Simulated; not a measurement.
# Bands by layer and vacuum level of the (100) face of CsCl-type ScCd (slab Sc3Cd2)

Aim: the bands that angle-resolved photoemission would see on the (100) face of CsCl-type ScCd (slab Sc3Cd2), and the vacuum level.

Main program and level: unnamed code; DFT, PBEsol, plane-wave PAW, default files, scalar-relativistic, in the first sound run; inputs show where later runs differ.

This is a report of a sequence of runs, with most program output left out.

## Step 1: Starting point

The structure is cubic, space group Pm-3m (No. 221). The conventional cell has a = 3.526 Å, b = 3.526 Å, c = 3.526 Å, α = 90.00°, β = 90.00°, γ = 90.00°. Cd has 8 Sc at 3.05 Å nearest. Nearest to Sc lie 8 Cd at 3.05 Å. Farther neighbours are not listed.

## Step 2: The crystal that the slab is cut from

The crystal itself, as given and without relaxation, is the reference for what the surface changes.

File input.yaml:

```yaml
crystal:
  lattice:
    - [3.52625559, 0.0, 0.0]
    - [0.0, 3.52625559, 0.0]
    - [0.0, 0.0, 3.52625559]
  atoms:
    - { symbol: Cd, position: [0.0, 0.0, 0.0] }
    - { symbol: Sc, position: [0.5, 0.5, 0.5] }
kpoints:
  mp_grid: { grid: [6, 6, 6] }
scf:
  occupations: { method: fermi_dirac, width: 0.05 }
  n_extra_bands: 4
hamiltonian:
  xc: pbesol
  pseudopotentials: { kind: paw }
output:
  forces: true
  stress: true
```

The run is started by

```
dft run input.yaml --threads 4 --pin off --max-ram 8192MiB --backend cpu --events-out ev --progress --plain --runs-dir out
```

Elapsed: 5.3 s, on 4 threads of Arm Neoverse V2, shared host; peak memory 0.39 GiB.

This step gave:

```yaml
free_energy: -10296.1033 eV
energy_at_zero_smearing: -10296.0937 eV
smearing_term_ts: 0.01926 eV
fermi_energy: 12.43 eV
symmetry_operations: 48
pressure: -2.527 GPa
```

At -2.5 GPa the cell is away from the equilibrium volume of this level: left free, it would shrink.

## Step 3: Relaxation

System of this step: Sc3Cd2. The cell holds 5 atoms: 3 Sc and 2 Cd. Its edges and angles: a = 3.526 Å, b = 3.526 Å, c = 20.053 Å, α = 90.0°, β = 90.0°, γ = 90.0°. It derives from ScCd. How the cell was made: not stoichiometric; both faces alike. Regions: L1, 1 atom (1 Sc); L2, 1 atom (1 Cd); L3, 1 atom (1 Sc); rest, 2 atoms (1 Cd and 1 Sc). Vacuum lies along c.

Levels and vacuum steps follow bond lengths, so the atoms are relaxed first. 1 atoms are held to stand for the bulk.

File input.yaml:

```yaml
crystal:
  lattice:
    - [3.52625559, 0.0, 0.0]
    - [0.0, 3.52625559, 0.0]
    - [0.0, 0.0, 20.05251118]
  atoms:
    - { symbol: Sc, position: [0.5, 0.5, 0.675851072] }
    - { symbol: Cd, position: [1.0, 1.0, 0.587925536] }
    - { symbol: Sc, position: [0.5, 0.5, 0.5] }
    - { symbol: Cd, position: [1.0, 1.0, 0.412074464] }
    - { symbol: Sc, position: [0.5, 0.5, 0.324148928] }
kpoints:
  mp_grid: { grid: [8, 8, 1] }
scf:
  occupations: { method: fermi_dirac, width: 0.05 }
  n_extra_bands: 8
hamiltonian:
  xc: pbesol
  pseudopotentials: { kind: paw }
output:
  forces: true
  write_potential: true
  volumetric_format: []
relax:
  f_tol: 0.03
  max_steps: 45
  constraints: [{ sites: [2] }]
```

Elapsed: 7.7 s, on 4 threads; peak memory 0.74 GiB.

Relaxation path:

```
step  energy less that of the first step (eV)  largest force component (eV/Å)
   1                                   0.0000                          0.4694
   2                                  -0.1025                          0.1262
   3                                  -0.1098                          0.0414
   4                                  -0.1103                          0.0050
```

The run keeps the 16 symmetry operations that it works with, so distortions that break them were not tested.

The atoms that moved most (Å):

```
atom     dx     dy      dz  length
 Sc1  0.000  0.000  -0.238   0.238
 Sc5  0.000  0.000   0.238   0.238
 Cd2  0.000  0.000  -0.021   0.021
 Cd4  0.000  0.000   0.021   0.021
```

Final coordinates:

```xyz
5
Lattice="3.5263 0.0000 0.0000 0.0000 3.5263 0.0000 0.0000 0.0000 20.0525" Properties=species:S:1:pos:R:3
Sc    1.7631    1.7631   13.3149
Cd    3.5263    3.5263   11.7684
Sc    1.7631    1.7631   10.0263
Cd    3.5263    3.5263    8.2841
Sc    1.7631    1.7631    6.7376
```

This step gave:

```
free energy               : -22701.3137 eV
energy at zero smearing   : -22701.2796 eV
smearing term TS          : 0.06808 eV
Fermi energy              : 3.749 eV
symmetry operations       : 16
work function, upper face : 3.150 eV
work function, lower face : 3.150 eV
```

The relaxation ends 22 meV an atom lower, with a largest force component of 0.0050 eV/Å on the free atoms.

## Step 4: Layer-resolved bands, DOS and potential

This is the main run. States are solved along the surface zone's path and weighed by where they lie along the normal, since photoemission sees the top layers.

File input.yaml:

```yaml
crystal:
  lattice:
    - [3.52625559, 0.0, 0.0]
    - [0.0, 3.52625559, 0.0]
    - [0.0, 0.0, 20.05251118]
  atoms:
    - { symbol: Sc, position: [0.5, 0.5, 0.6640028661] }
    - { symbol: Cd, position: [1.0, 1.0, 0.5868798898] }
    - { symbol: Sc, position: [0.5, 0.5, 0.5] }
    - { symbol: Cd, position: [1.0, 1.0, 0.4131201102] }
    - { symbol: Sc, position: [0.5, 0.5, 0.3359971339] }
kpoints:
  mp_grid: { grid: [10, 10, 1] }
scf:
  occupations: { method: fermi_dirac, width: 0.05 }
  n_extra_bands: 8
hamiltonian:
  xc: pbesol
  pseudopotentials: { kind: paw }
output:
  forces: true
  write_potential: true
  volumetric_format: []
  efg: { contact_densities: true }
  dos:
    projected: true
    de: 0.05
    e_range: [-30, 12]
    method: { smearing: { sigma: 0.15, scheme: gaussian } }
  eigenstates:
    kpoints:
      - [0.5, 0.5, 0.0]
      - [0.475, 0.475, 0.0]
      - [0.45, 0.45, 0.0]
      - [0.425, 0.425, 0.0]
      - [0.4, 0.4, 0.0]
      - [0.375, 0.375, 0.0]
      # [... 40 more points ...]
      - [0.5, 0.42857143, 0.0]
      - [0.5, 0.46428571, 0.0]
    e_range: [-8.0, 4.0]
    unfold:
      supercell_matrix: [[1, 0, 0], [0, 1, 0], [0, 0, 1]]
      layers:
        axis: 3
        edges: [0.136521, 0.43484, 0.43494, 0.565059, 0.565159, 0.863478]
```

Run time: 8.9 s. Hardware: 4 threads; peak memory 0.85 GiB.

This step gave:

| Item | Value |
| --- | --- |
| free energy | -22701.3076 eV |
| energy at zero smearing | -22701.2701 eV |
| smearing term TS | 0.07485 eV |
| Fermi energy | 3.752 eV |
| zero of energy | Fermi level |
| share of occupied states in no projected shell | 0.0314 of the occupied states in the window |
| DOS at the Fermi level | 8.558 states/eV/cell |

A(k,E), total over k along the path and E. Zero: Fermi level.

Values in eV⁻¹, 12 rows by 16 columns, each cell a mean:
```
4.4 5.2 4.8 5.3 4.3 4.0 3.9 3.9 4.1 4.2 3.8 3.7 4.3 5.6 5.4 4.4
1.4 1.6 2.6 3.4 6.0 6.7 6.6 6.5 5.6 4.5 5.0 5.4 5.0 2.8 1.5 1.4
0.5 1.0 3.4 4.3 1.8 1.0 1.1 1.1 1.8 1.6 1.6 1.9 2.1 2.6 1.8 0.5
5.2 5.1 2.8 0.8 1.1 1.2 1.2 1.2 1.3 2.2 1.1 0.2 0.3 0.8 3.0 5.1
1.8 0.4 0.2 0.9 0.6 0.2 0.2 0.2 0.3 1.2 1.3 1.2 1.2 1.5 1.8 1.9
1.1 1.0 0.1 0.1 0.8 0.8 0.2 0.5 1.0 0.2 0.8 0.5 1.0 1.4 1.3 1.1
0.5 1.2 0.9 0.1 0.1 0.5 1.1 0.8 0.1 0.1 0.8 2.2 1.7 1.5 1.2 0.5
0.1 0.3 1.1 0.9 0.1 0.1 0.1 0.1 0.1 0.6 1.1 1.2 1.1 0.5 0.1 0.1
0.0 0.0 0.5 0.8 1.1 0.4 0.1 0.2 0.9 0.9 0.8 0.1 0.1 0.1 0.0 0.0
0.0 0.0 0.1 0.8 0.6 0.9 1.1 1.1 0.5 0.9 0.1 0.0 0.0 0.0 0.0 0.0
0.0 0.0 0.0 0.1 0.8 0.9 0.4 0.7 1.0 0.2 0.0 0.0 0.0 0.0 0.0 0.0
0.0 0.0 0.0 0.0 0.1 0.3 0.9 0.6 0.1 0.0 0.0 0.0 0.0 0.0 0.0 0.0
```
Columns: k along the path (Å⁻¹) from 0 to 3.04; rows upwards: E (eV) from -7.7 to 1.29.

A(k,E), top over k along the path and E. Zero: Fermi level.

Ten even steps from '_' (0.00 eV⁻¹) to '@' (3.45 eV⁻¹), each cell a mean:
```
%%@@@@%%##++==++++++++========++++++++========++++**%%@@@@%%
....--====++##++--::::--------::::::::::::::--==**##++::....
..::::--==++++++****++======++++****************==::::::::..
__________..::==**##%%%%%%%%%%**==----==++++++==--::________
______..::++++::..____________..::......::::::::::--::______
....--++++::..::..______________....__..________..::--==::..
**##**--::..____....::::..::::::..::--..____________..::++**
--::..______..______________________::..________....::--::--
::..__________..__________________........::::........__..::
__....__________..______________..____..__________..__....__
..__....__________....______....______________........____..
____....______________......____________..::::::::..__..____
______....____________________________................______
__________..__________________________..........____________
________..__....__________________....______________________
__________..__....______________....__..____________________
____________..____....______....____..______________________
______________..______......______..________________________
________________..______________..__________________________
__________________..__________..____________________________
______________________......________________________________
____________________________________________________________
```
Columns: k along the path (Å⁻¹) from 0 to 3.04; rows upwards: E (eV) from -7.7 to 1.29.

A(k,E), middle over k along the path and E. Zero: Fermi level.

Values in eV⁻¹, 12 rows by 16 columns, each cell a mean:
```
0.47 0.48 0.51 1.03 1.10 1.00 0.97 1.00 1.12 1.37 1.24 1.13 0.95 0.80 0.49 0.46
0.40 0.32 0.30 0.51 1.40 1.68 1.66 1.64 1.35 1.04 1.15 1.30 1.28 0.72 0.38 0.40
0.13 0.24 0.94 1.31 0.54 0.24 0.24 0.25 0.49 0.31 0.31 0.42 0.48 0.65 0.48 0.13
1.61 1.63 0.98 0.25 0.22 0.25 0.25 0.25 0.29 0.61 0.28 0.05 0.07 0.24 0.89 1.57
0.38 0.13 0.07 0.27 0.17 0.04 0.04 0.04 0.09 0.40 0.33 0.19 0.24 0.44 0.56 0.42
0.47 0.24 0.04 0.03 0.25 0.26 0.07 0.16 0.32 0.06 0.28 0.14 0.34 0.43 0.31 0.47
0.24 0.49 0.21 0.02 0.02 0.15 0.33 0.24 0.04 0.02 0.22 0.71 0.53 0.53 0.53 0.23
0.02 0.12 0.39 0.19 0.02 0.02 0.02 0.02 0.02 0.13 0.34 0.49 0.46 0.21 0.04 0.02
0.01 0.01 0.21 0.27 0.20 0.06 0.03 0.04 0.16 0.22 0.31 0.03 0.03 0.02 0.01 0.01
0.01 0.01 0.02 0.31 0.21 0.16 0.18 0.18 0.13 0.37 0.04 0.01 0.01 0.01 0.01 0.01
0.00 0.00 0.01 0.03 0.35 0.41 0.17 0.30 0.46 0.08 0.01 0.01 0.01 0.01 0.00 0.00
0.00 0.00 0.00 0.01 0.02 0.15 0.42 0.28 0.04 0.01 0.01 0.00 0.00 0.00 0.00 0.00
```
Columns: k along the path (Å⁻¹) from 0 to 3.04; rows upwards: E (eV) from -7.7 to 1.29.

Peaks of A(k,E) at the labelled points: for each region the eleven nearest the zero at most, each over 6 % of that point's highest, and the highest may be left out; weight and spread sum the levels within three half widths or 0.3 eV, so near peaks share levels. Peaks of the spectral function, the first 40 of 64 rows:

```
point  weight on  E (eV)  A (1/eV)  weight near the peak  rms spread of levels (eV)
    M      total   -3.08     3.288                     1                          0
    M      total   -2.12     3.647                     1                          0
    M      total   -1.64      7.32                     2                          0
    M      total   -1.32     8.725                     3                      0.047
    M      total     0.2     3.407                     1                          0
    M      total    1.24     9.582                     5                      0.106
    M        top   -3.08      0.79                 0.235                          0
    M        top   -2.12     1.673                 0.478                          0
    M        top   -1.64     2.337                 0.622                          0
    M        top   -1.32     3.104                 1.069                      0.047
    M        top     0.2     1.154                 0.333                          0
    M        top    1.24     4.194                 2.245                      0.109
    M     middle   -3.08     1.706                 0.529                          0
    M     middle   -1.64     2.643                 0.755                          0
    M     middle   -1.32     2.512                 0.862                      0.048
    M     middle     0.2     1.097                 0.333                          0
    M     middle    1.24     1.192                 0.509                      0.084
    Γ      total    -7.1      3.21                     1                          0
    Γ      total    -5.8      3.21                     1                          0
    Γ      total    -3.4     3.221                     1                          0
    Γ      total   -1.44     3.302                     1                          0
    Γ      total    0.04     13.24                     6                      0.081
    Γ      total    0.84     6.955                     2                          0
    Γ      total    1.32     6.748                     2                          0
    Γ        top    -7.1     0.847                 0.263                          0
    Γ        top    -5.8     1.355                 0.423                          0
    Γ        top    -3.4       1.1                 0.341                          0
    Γ        top   -1.44     1.319                   0.4                          0
    Γ        top    0.02     5.467                  2.24                      0.071
    Γ        top    0.84     2.182                 0.608                          0
    Γ        top    1.32     3.206                 0.969                          0
    Γ     middle    -7.1     1.514                 0.474                          0
    Γ     middle    -5.8     0.498                 0.153                          0
    Γ     middle    -3.4     1.019                 0.318                          0
    Γ     middle   -1.44     0.657                 0.197                          0
    Γ     middle    0.14     3.587                  1.49                      0.096
    Γ     middle    0.84     2.587                 0.783                          0
    Γ     middle    1.32     0.335                 0.062                          0
    X      total   -4.24     3.341                     1                          0
    X      total   -3.64     3.747                     2                      0.124
```

The DOS has structure finer than the step of the table below, so its rows give means over 1 eV, whole bins alone (the curve runs from -30.0 to 1.02 eV). Peaks (eV: height): total -28.9: 32.0, -28.4: 19.4, -8.7: 44.8, 0.3: 11.0; Cd 4d -8.7: 44.0; Sc 3d -1.2: 3.34, 0.3: 9.44; Sc 4s -2.7: 0.654, -2.1: 0.917, -1.7: 0.961, -1.2: 1.40; Cd 5s -5.4: 0.580, -4.9: 0.913, -4.1: 1.13, -1.3: 0.373.

* holds the states left over by the projection beside any projected weight of its own, shared among the starred shells. Table of DOS by E, zero at the Fermi level; means over each step; 7 of 8 lines; values in states/eV/cell:

```
E (eV)  total    Cd 4d    Sc 3d    Sc 4s    Cd 5s   Sc 4p*   Cd 5p*
   -29   13.5  0.00565   0.0118   0.0126   0.0226        0   1.5e-4
   -28   4.45  0.00229  0.00483  0.00468  0.00767        0   5.4e-5
   -27      0        0        0        0        0        0        0
   -26      0        0        0        0        0        0        0
   -25      0        0        0        0        0        0        0
   -24      0        0        0        0        0        0        0
   -23      0        0        0        0        0        0        0
   -22      0        0        0        0        0        0        0
   -21      0        0        0        0        0        0        0
   -20      0        0        0        0        0        0        0
   -19      0        0        0        0        0        0        0
   -18      0        0        0        0        0        0        0
   -17      0        0        0        0        0        0        0
   -16      0        0        0        0        0        0        0
   -15      0        0        0        0        0        0        0
   -14      0        0        0        0        0        0        0
   -13      0        0        0        0        0        0        0
   -12      0        0        0        0        0        0        0
   -11      0        0        0        0        0        0        0
   -10      0        0        0        0        0        0        0
    -9   15.0     14.7    0.167   0.0629   0.0300   0.0183  0.00696
    -8   4.99     4.93   0.0353  0.00372   0.0139  0.00418  0.00185
    -7  0.287  0.00204  0.00221    0.148    0.133  0.00224   5.3e-4
    -6  0.667  0.00989   0.0214    0.291    0.333  0.00917  0.00257
    -5   1.19   0.0230    0.110    0.382    0.646   0.0230  0.00833
    -4   1.30   0.0267    0.311    0.175    0.741   0.0328   0.0160
    -3   1.18   0.0116    0.389    0.459    0.253   0.0382   0.0271
    -2   1.92   0.0199    0.746    0.756   0.0941    0.178    0.121
    -1   3.90   0.0383     2.28    0.695    0.173    0.421    0.284
     0   7.49   0.0661     6.12    0.366   0.0873    0.506    0.336
```

Sums over each group's atoms; a table of it gives point samples, which can step over narrow peaks. Table of DOS of the group by E, zero at the Fermi level; 7 of 13 lines; values in states/eV:

```
E (eV)  layer 2: Cd 4d  other layers: Cd 4d  layer 1: Sc 3d  other layers: Sc 3d  layer 3: Sc 3d  layer 2: Cd 5s  other layers: Cd 5s
   -28          1.1e-4               1.1e-4          1.4e-4               1.4e-4          1.8e-4          2.6e-4               2.6e-4
   -26               0                    0               0                    0               0               0                    0
   -24               0                    0               0                    0               0               0                    0
   -22               0                    0               0                    0               0               0                    0
   -20               0                    0               0                    0               0               0                    0
   -18               0                    0               0                    0               0               0                    0
   -16               0                    0               0                    0               0               0                    0
   -14               0                    0               0                    0               0               0                    0
   -12               0                    0               0                    0               0               0                    0
   -10               0                    0               0                    0               0               0                    0
    -8           0.473                0.473         0.00108              0.00108          7.0e-4          5.8e-4               5.8e-4
    -6         0.00383              0.00383         0.00774              0.00774         0.00428           0.146                0.146
    -4          0.0160               0.0160          0.0811               0.0811           0.174           0.442                0.442
    -2         0.00951              0.00951           0.164                0.164           0.220          0.0301               0.0301
     0          0.0406               0.0406            2.25                 2.25            2.17          0.0550               0.0550
```

Simulated valence spectra by photon energy, shown to 13 eV, since a deeper line would dwarf them at some energies; the 100 % can be that line's tail at the edge; this run's widths, added to any smearing of the DOS itself: Gaussian 0.6 eV, Lorentzian 0.1 eV plus 0.03 an eV of depth. The intensity by binding energy, zero at the Fermi level; values in % of the maximum within 13 eV:

```
binding energy (eV)  21.2 eV  150 eV  1486.7 eV  5950 eV
                 -1     1.18    1.96      0.106    0.149
                  0     48.4    75.0      0.707     1.25
                  1     55.3    87.5       1.34     3.71
                  2     19.1    31.5      0.972     2.96
                  3     9.88    17.3      0.879     3.17
                  4     8.09    15.9       1.42     6.08
                  5     3.91    9.35       1.54     5.81
                  6     2.17    4.87       1.59     3.98
                  7     3.27    3.99       3.14     4.21
                  8     32.6    24.2       32.8     32.9
                  9     64.5    47.8       64.3     64.3
                 10     4.28    3.64       4.25     4.28
                 11     1.29    1.49       1.29     1.31
                 12        -    1.05      0.642    0.655
```

[end of part 1 of 2]

[Logs are printed without paths, hosts, clocks, repeated set-up lines and the standing remarks that a program may print on its own settings, such as how far it seeks lower states.]

[Hosts, paths, dates, database ids (printed as entryN), source tags and the programs' standing remarks are cut or masked in the printed files.]

[Maps of the electrostatic potential energy from the program leave out the sawtooth potential of an applied field or a dipole correction, so their vacuum need not be flat; work functions include it.]
